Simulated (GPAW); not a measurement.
# Local fields in the dielectric function of Cs2AgBiBr6 (Fm-3m), part 2 of 2

Wanted: the dielectric function of Cs2AgBiBr6 (Fm-3m), with cost.

GPAW 26.7.0; LDA and many-body steps on it, plane waves.

So far. Step 4 (ALDA response): The static value is 5.41. Step 5 (RPA response, local-field cutoff (4×4×4 mesh, 471 …): The static value is 5.74.

## Step 6: RPA response, fewer bands (4×4×4 mesh, 51 bands, screening to 50 eV, broadening 0.2 eV)

Level of this step: linear response, RPA, on LDA, plane waves, PAW (GPAW).

The input, run.py:

```python
import json
import numpy as np
from gpaw.mpi import world
from gpaw.response.df import DielectricFunction

df = DielectricFunction('full.gpw',
    ecut=50,
    nbands=51,
    eta=0.2,
    frequencies={'type': 'nonlinear', 'domega0': 0.05, 'omega2': 10.0},
    intraband=False,
    txt='df.txt')
res = {'optical': {}, 'eels': []}
for d in 'x':
    y0, y = df.get_dielectric_function(direction=d, xc='RPA', filename=None)
    res['optical'][d] = [y0.real, y0.imag, y.real, y.imag]
res['w'] = df.get_frequencies()
for q_c in []:
    res['eels'].append(df.get_eels_spectrum(q_c=q_c, xc='RPA', filename=None))

if world.rank == 0:
    with open('result.json', 'w') as f:
        json.dump(res, f, default=lambda x: x.tolist())
```

Command:

```bash
> mpirun -n 4 gpaw python run.py
```

Numbers of over 12 decimals in the logs are rounded to 6 here.

Log:

```text
Using integrator: PointIntegrator
NonLinearFrequencyDescriptor(from 0.000 to 59.815 eV, 345 points)
Nonperiodic BCs:  [False False False]
Using integrator: PointIntegrator
NonLinearFrequencyDescriptor(from 0.000 to 59.815 eV, 345 points)
Nonperiodic BCs:  [False False False]

Calculating chi0 body with:
    Ground state adapter containing:
    Number of spins: 1
    Number of kpoints: 64
    Number of irreducible kpoints: 8
    Number of completely occupied states: 46
    Number of partially occupied states: 46
    Occupied states memory: 44.921875 M / cpu

[...]
Ground state adapter containing:
    Number of spins: 1
    Number of kpoints: 64
    Number of irreducible kpoints: 8
    Number of completely occupied states: 46
    Number of partially occupied states: 46
    Occupied states memory: 44.921875 M / cpu

    Linear response parametrization:
    Number of frequency points: 345
    Planewave cutoff: 50.0
    Number of bands: 51
    Number of planewaves: 283
    Broadening (eta): 0.2
Integrating chi0 head and wings.

Symmetries of q_c:
    Direct symmetries (Uq -> q): 48
    Indirect symmetries (TUq -> q): 0
In total 48 allowed symmetries.

  [... matrices ...]
8 groups of equivalent kpoints. 87.5% reduction.

Integral kind: spectral function wings
```

It took 15 s on 4 MPI ranks of Intel Xeon Platinum 8375C at 2.90GHz (Ice Lake), shared host; peak memory 6.5 GiB; 61 s of CPU time.

Numbers from this step:

| Quantity | Value |
| --- | --- |
| ε at zero frequency | 3.838 |
| the same without local fields | 4.376 |

## Step 7: RPA response, scissors (4×4×4 mesh, 471 bands, screening to 50 eV, broadening 0.2 eV)

run.py: that of step 6 with these lines changed.

```diff
@@ -7,3 +7,3 @@
     ecut=50,
-    nbands=51,
+    nbands=471,
     eta=0.2,
@@ -11,2 +11,3 @@
     intraband=False,
+    eshift=1.5,
     txt='df.txt')
```

Command:

```bash
> mpirun -n 4 gpaw python run.py
```

Log:

```text
Using integrator: PointIntegrator
NonLinearFrequencyDescriptor(from 0.000 to 116.569 eV, 401 points)
Nonperiodic BCs:  [False False False]
Using integrator: PointIntegrator
NonLinearFrequencyDescriptor(from 0.000 to 116.569 eV, 401 points)
Nonperiodic BCs:  [False False False]

Calculating chi0 body with:
    Ground state adapter containing:
    Number of spins: 1
    Number of kpoints: 64
    Number of irreducible kpoints: 8
    Number of completely occupied states: 46
    Number of partially occupied states: 46
    Occupied states memory: 44.921875 M / cpu

[...]
Ground state adapter containing:
    Number of spins: 1
    Number of kpoints: 64
    Number of irreducible kpoints: 8
    Number of completely occupied states: 46
    Number of partially occupied states: 46
    Occupied states memory: 44.921875 M / cpu

    Linear response parametrization:
    Number of frequency points: 401
    Planewave cutoff: 50.0
    Number of bands: 471
    Number of planewaves: 283
    Broadening (eta): 0.2
Integrating chi0 head and wings.

Symmetries of q_c:
    Direct symmetries (Uq -> q): 48
    Indirect symmetries (TUq -> q): 0
In total 48 allowed symmetries.

  [... matrices ...]
8 groups of equivalent kpoints. 87.5% reduction.

Integral kind: spectral function wings
```

Elapsed: 86 s, on 4 MPI ranks; peak memory 7.8 GiB.

This step gave:

- ε at zero frequency: 4.203
- the same without local fields: 4.759

The static value is 4.20.

The ε₂ has structure finer than the step of the table below, so its rows give means over 2 eV, whole bins alone (the curve runs from 0 to 39.8 eV). Peaks (eV: height): xx, no local fields 4.4: 7.11, 8.6: 4.02, 14.8: 2.83; xx, local fields 4.4: 6.05, 8.4: 3.30.

RPA, broadening 0.2 eV. Table of ε₂ by photon energy; means over each step:

| photon energy (eV) | xx, no local fields | xx, local fields |
| --- | --- | --- |
| 2 | 0.172 | 0.143 |
| 4 | 4.22 | 3.58 |
| 6 | 3.08 | 2.98 |
| 8 | 3.02 | 2.41 |
| 10 | 3.01 | 2.32 |
| 12 | 2.54 | 1.95 |
| 14 | 2.37 | 1.39 |
| 16 | 1.85 | 1.32 |
| 18 | 0.886 | 0.989 |
| 20 | 0.534 | 0.647 |
| 22 | 0.451 | 0.496 |
| 24 | 0.308 | 0.453 |
| 26 | 0.241 | 0.379 |
| 28 | 0.208 | 0.355 |
| 30 | 0.136 | 0.286 |
| 32 | 0.104 | 0.228 |
| 34 | 0.0846 | 0.186 |
| 36 | 0.0640 | 0.146 |
| 38 | 0.0534 | 0.112 |

## Step 8: RPA response, q off the mesh (4×4×4 mesh, 471 bands, screening to 30 eV, broadening 0.2 eV)

run.py: that of step 7 with these lines changed.

```diff
@@ -6,3 +6,3 @@
 df = DielectricFunction('full.gpw',
-    ecut=50,
+    ecut=30,
     nbands=471,
@@ -11,3 +11,2 @@
     intraband=False,
-    eshift=1.5,
     txt='df.txt')
@@ -18,3 +17,3 @@
 res['w'] = df.get_frequencies()
-for q_c in []:
+for q_c in [[0.137, 0, 0]]:
     res['eels'].append(df.get_eels_spectrum(q_c=q_c, xc='RPA', filename=None))
```

Command:

```bash
> mpirun -n 4 gpaw python run.py
```

Log:

```text
Using integrator: PointIntegrator
NonLinearFrequencyDescriptor(from 0.000 to 116.569 eV, 401 points)
Nonperiodic BCs:  [False False False]
Using integrator: PointIntegrator
NonLinearFrequencyDescriptor(from 0.000 to 116.569 eV, 401 points)
Nonperiodic BCs:  [False False False]

Calculating chi0 body with:
    Ground state adapter containing:
    Number of spins: 1
    Number of kpoints: 64
    Number of irreducible kpoints: 8
    Number of completely occupied states: 46
    Number of partially occupied states: 46
    Occupied states memory: 44.921875 M / cpu

[...]
Number of frequency points: 401
    Planewave cutoff: 30.0
    Number of bands: 471
    Number of planewaves: 138
    Broadening (eta): 0.2
    comm.size: 4
    kncomm.size: 4
    blockcomm.size: 1

    Memory estimate of potentially large arrays:
        chi0_wGG: 116.525940 M / cpu
Integrating chi0 body.

Symmetries of q_c:
    Direct symmetries (Uq -> q): 6
    Indirect symmetries (TUq -> q): 0
In total 6 allowed symmetries.

  [... matrices ...]
20 groups of equivalent kpoints. 68.75% reduction.

Integral kind: spectral function

--- the script ended with ---
ValueError: Requested k-point is not on the grid. Please check that your q-points of interest are commensurate with the k-point grid.
```

It took 89 s on 4 MPI ranks; peak memory 4.7 GiB.

The run stopped with an error after 89 s.

The program's words: ValueError: Requested k-point is not on the grid. Please check that your q-points of interest are commensurate with the k-point grid.

The fault put into this input: q off the mesh.

## Step 9: The runs together

Times are wall times on 4 MPI ranks of Intel Xeon Platinum 8375C at 2.90GHz (Ice Lake), shared host, good to a factor of about two.

| run | ε(0) | without local fields | time |
| --- | --- | --- | --- |
| RPA response | 5.23 | 6.01 | 6.8 min |
| ALDA response | 5.41 | 6.01 | 3.4 min |
| RPA response, local-field cutoff (4×4×4 mesh, 471 bands, screening to 5 eV, broadening 0.2 eV) | 5.74 | 6.01 | 2.5 min |
| RPA response, fewer bands (4×4×4 mesh, 51 bands, screening to 50 eV, broadening 0.2 eV) | 3.84 | 4.38 | 15 s |
| RPA response, scissors (4×4×4 mesh, 471 bands, screening to 50 eV, broadening 0.2 eV) | 4.20 | 4.76 | 86 s |

## Step 10: Results

| Item | Value |
| --- | --- |
| RPA response | ε(0) 5.23 |
| ALDA response | ε(0) 5.41 |
| RPA response, local-field cutoff (4×4×4 mesh, 471 bands, screening to 5 eV, broadening 0.2 eV) | ε(0) 5.74 |
| RPA response, fewer bands (4×4×4 mesh, 51 bands, screening to 50 eV, broadening 0.2 eV) | ε(0) 3.84 |
| RPA response, scissors (4×4×4 mesh, 471 bands, screening to 50 eV, broadening 0.2 eV) | ε(0) 4.20 |

In words: In the optical limit the electronic ε(0) is 5.23, against 6.01 without local fields. ALDA response: ε(0) = 5.41. RPA response, local-field cutoff (4×4×4 mesh, 471 bands, screening to 5 eV, broadening 0.2 eV): ε(0) = 5.74. RPA response, fewer bands (4×4×4 mesh, 51 bands, screening to 50 eV, broadening 0.2 eV): ε(0) = 3.84. RPA response, scissors (4×4×4 mesh, 471 bands, screening to 50 eV, broadening 0.2 eV): ε(0) = 4.20. ε(0) converges slowly with a Γ-centred mesh, and this one is not shown settled. Unless a shift is named, the levels are those of the density functional, and only a kernel with a long-range part can bind an exciton.

[Paths, hosts, dates, memory and timing lines, banners, echoed tables and standing remarks are left out of the program output.]

[Logs are printed without paths, hosts, clocks, repeated set-up lines and the standing remarks that a program may print on its own settings, such as how far it seeks lower states.]

[Runs of the session that timed out or met a known fault of the program may be left out.]

[Hosts, paths, dates, database ids (printed as entryN), source tags and the programs' standing remarks are cut or masked in the printed files.]
